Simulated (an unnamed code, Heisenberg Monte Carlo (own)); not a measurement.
# ZrCoF6: checking a spin model with pencil and paper

Task: from a short table of exchange couplings for ZrCoF6, derive the molecular field and what follows from it.

Program: the unnamed code. Level of theory: PBEsol with U = 4.55 eV on Co d; plane-wave spin-polarised DFT, collinear, default PAW files, exchange couplings from one run's states. Results are calculated unless marked as measured.

In doubt: couplings from runs with rigid moments are approximate, which bears on exchange couplings and what follows from them.

### 1. The starting structure

The structure is cubic, space group Fm-3m (No. 225). Conventional cell: a = 7.989 Å, b = 7.989 Å, c = 7.989 Å, α = 90.00°, β = 90.00°, γ = 90.00°. Nearest to Zr lie 6 F at 1.98 Å. Co has 6 F at 2.01 Å nearest. Nearest to F lie 1 Zr at 1.98 Å and 1 Co at 2.01 Å. Farther neighbours and most contacts between anions are not listed.

Coordinates:

```cif
data_structure
_symmetry_space_group_name_H-M 'Fm-3m'
_symmetry_Int_Tables_number 225
_cell_length_a 7.9890
_cell_length_b 7.9890
_cell_length_c 7.9890
_cell_angle_alpha 90.000
_cell_angle_beta 90.000
_cell_angle_gamma 90.000
_cell_volume 509.89
loop_
_atom_site_label
_atom_site_type_symbol
_atom_site_symmetry_multiplicity
_atom_site_Wyckoff_symbol
_atom_site_fract_x
_atom_site_fract_y
_atom_site_fract_z
_atom_site_occupancy
Zr1 Zr 4 b 0.00000 0.00000 0.50000 1
Co1 Co 4 a 0.00000 0.00000 0.00000 1
F1 F 24 e 0.75200 0.00000 0.50000 1
```

### 2. The couplings

Input file input.yaml:

```yaml
crystal:
  lattice:
    - [0.0, 3.9945, 3.9945]
    - [3.9945, 0.0, 3.9945]
    - [7.989, 7.989, 0.0]
  atoms:
    - { symbol: Zr, position: [0.5, 0.5, 0.25] }
    - { symbol: Zr, position: [0.5, 0.5, 0.75] }
    - { symbol: Co, position: [0.0, 0.0, 0.0], spin: 2.6 }
    - { symbol: Co, position: [0.0, 0.0, 0.5], spin: -2.6 }
    - { symbol: F, position: [0.748, 0.252, 0.126] }
    - { symbol: F, position: [0.748, 0.252, 0.626] }
    - { symbol: F, position: [0.252, 0.748, 0.126] }
    - { symbol: F, position: [0.252, 0.748, 0.626] }
    - { symbol: F, position: [0.252, 0.748, 0.374] }
    - { symbol: F, position: [0.252, 0.748, 0.874] }
    - { symbol: F, position: [0.748, 0.252, 0.374] }
    - { symbol: F, position: [0.748, 0.252, 0.874] }
    - { symbol: F, position: [0.252, 0.252, 0.374] }
    - { symbol: F, position: [0.252, 0.252, 0.874] }
    - { symbol: F, position: [0.748, 0.748, 0.126] }
    - { symbol: F, position: [0.748, 0.748, 0.626] }
magnetization:
  spin_polarized: true
kpoints:
  mp_grid: { grid: [8, 8, 4] }
  band_path:
    path:
      - [0.0, 0.0, 0.0]
      - [0.0, 0.0, -0.5]
      - [0.3125, 0.625, 0.125]
      - [0.3125, 0.6875, 0.5]
      - [0.5, 0.5, 0.5]
      - [0.0, 0.0, 0.0]
      - [0.34375, 0.6875, 0.6875]
    npoints: 11
hamiltonian:
  xc: pbesol
  hubbard:
    sites:
      - { species: Co, l: d, u_eff: 4.55, starting_ns: occupation_matrices }
    projectors: ortho-atomic
scf:
  occupations: { method: fermi_dirac, width: 0.1 }
  lower_state_search: "off"
output:
  write_bands: true
  eigenstates:
    nscf_kmesh: { grid: [8, 8, 4] }
    top_band: c142
    exchange_couplings: { magnetic: [{ species: Co }], moments: rigid }
checkpoint:
  read: ground.run
```

Command:

```
> dft run input.yaml --threads 4 --pin off --max-ram 8192MiB --backend cpu --events-out ev --progress --plain --runs-dir out
```

Numbers of over 12 decimals in the logs are rounded to 6 here.

What it wrote:

```text
Warning: crystal.symmetry: narrowed to the stabiliser of the occupation matrices — unitary ops 12 → 4, anti-unitary 12 → 4; lowered by the specified shells (site 2, l: d), (site 3, l: d); largest admitted image defect 8.9e-16, smallest excluded 6.2e-1 — at a splitting's scale: the group the occupation matrices' own texture admits
[...]
k-point 0 ↑: bands = [... 67 lower, 1.0024, 1.0085, 1.7113, 1.7473, 6.2502, 7.1640, 7.1659, 7.5138, ... 15 higher]
  k-point 1 ↑: bands = [... 67 lower, 1.0290, 1.0298, 1.7057, 1.7398, 6.2520, 7.1547, 7.1593, 7.5282, ... 15 higher]
  k-point 2 ↑: bands = [... 67 lower, 1.0509, 1.0555, 1.6999, 1.7319, 6.2538, 7.1455, 7.1528, 7.5511, ... 15 higher]
  k-point 77 ↓: bands = [... 67 lower, 1.0400, 1.1516, 1.7835, 1.9025, 6.3747, 7.1773, 7.2773, 7.5802, ... 15 higher]
Occupation matrices written to <dir>
[key lines of the parts left out:]
SCF converged after 10 iterations
Magnetization: 0.0000 μB (71.0000 up, 71.0000 down)
Free energy (F): -28060.696011 eV
Fermi energy:    4.119850 eV
```

Elapsed: 5.9 min, on 4 threads of Arm Neoverse V2, shared host; peak memory 5.7 GiB; 23 min of CPU time.

This run about the antiferromagnetic state, at rigid moments, gave the couplings below. The convention is E = −Σ J_ij e_i·e_j over ordered pairs of unit vectors, so every pair counts twice and J > 0 favours parallel moments. The Co atoms that carry the moments see the same couplings, so one of them stands for all; s is +1 for neighbours whose moment is parallel in this state and −1 for opposed ones.

```csv
distance (Å),neighbours z,s,J (meV)
5.65,6,+1,-0.0164
5.65,6,-1,-0.0167
7.99,6,-1,-0.169
```

Shells beyond 7.99 Å are left out: from this cut on the running sum stays, over the next shells, within 2.5 % of the sum out to 9.8 Å, so closeness to the program's value is partly built in; the exercise shows the formula.

### 3. Mean-field temperature

In mean field each spin sees h = 2 J₀ m along its own direction, with J₀ = Σ z s J (the 2 comes from counting each pair twice). For classical unit spins m = coth x − 1/x with x = h/k_BT, which is x/3 for small x, so order sets in at k_BT = 2 J₀/3.

| distance (Å) | z × s × J | term (meV) | running J₀ (meV) | 2 J₀/3k_B (K) |
| --- | --- | --- | --- | --- |
| 5.65 | 6 × (+1) × (-0.0164) | -0.0984 | -0.0984 | -0.761 |
| 5.65 | 6 × (-1) × (-0.0167) | 0.100 | 0.00180 | 0.0139 |
| 7.99 | 6 × (-1) × (-0.169) | 1.01 | 1.02 | 7.86 |

With k_B = 0.08617 meV/K: T = 2 × 1.016 / (3 × 0.08617) = 7.86 K. The program, summing all shells, gives 7.88 K.

### 4. A check against total energies

The energy of a collinear order is −Σ z s J a spin, with the signs s of that order. Summed by program over every pair out to 9.8 Å, against the free energies of self-consistent runs at a smearing of 0.1 eV (meV a magnetic atom, above «antiferro q=(0,0,1/2) +−»; q in fractions of the reciprocal vectors of the smallest cell):

| typed order | from the couplings | self-consistent | largest moment (μB) |
| --- | --- | --- | --- |
| antiferro q=(0,1/2,1/2) +− | 1.97 | 1.35 | 2.63 |
| ferro + | 2.23 | 1.88 | 2.63 |

### 5. Results

- J₀ from the table: 1.02 meV
- mean-field temperature by hand: 7.86 K
- mean-field temperature of the program: 7.88 K

What this shows: The table gives J₀ = 1.02 meV and a mean-field temperature of 7.86 K, 0.33 % from the program's value. Summed by distance, the neighbours at 7.99 Å support the order most, with 1.01 meV. The negative terms, 1 of 3, work against the order and lower J₀ by 0.0984 meV together. The couplings miss the energies of the other orders by up to 46 %; leaving out the last 1 Å of pairs moves the sums by under 0.01 meV. Monte Carlo (own code) at these settings puts a heat-capacity peak at 5.38 K, with an order of 0.16 along this pattern at the lowest temperature, so the peak need not be this order's. Mean field leaves out fluctuations and overshoots; the program gave no Tyablikov temperature for this state.

**Limits.** In sibling runs with other settings (the Hubbard U; 5 of 5 at rigid moments) the mean-field temperature, where this order stays the lowest by its couplings, runs from 6.40 to 15.4 K; it is not, or not firmly, in 1 (U = 0). This exercise is set only for crystals whose listed pairs give the program's mean-field value within 4 %, so that agreement is no test of the method. Temperatures are for classical spins of fixed length. Couplings at rigid moments can miss size and sign. The cell is a database entry; whether it is the phase that this substance takes at low temperature was not checked, so the results belong to this structure alone. The program's own search for lower states was off in the run that this rests on.

[Logs and program files are shortened in this print: banners, set-up blocks, solver, clock and traceback lines can be left out without a mark of their own.]

[Logs are printed without paths, hosts, clocks, repeated set-up lines and the standing remarks that a program may print on its own settings, such as how far it seeks lower states.]

[Hosts, paths, dates, database ids (printed as entryN), source tags and the programs' standing remarks are cut or masked in the printed files.]

[Where a cell is said to come from a database of computed structures, the database is the Materials Project.]
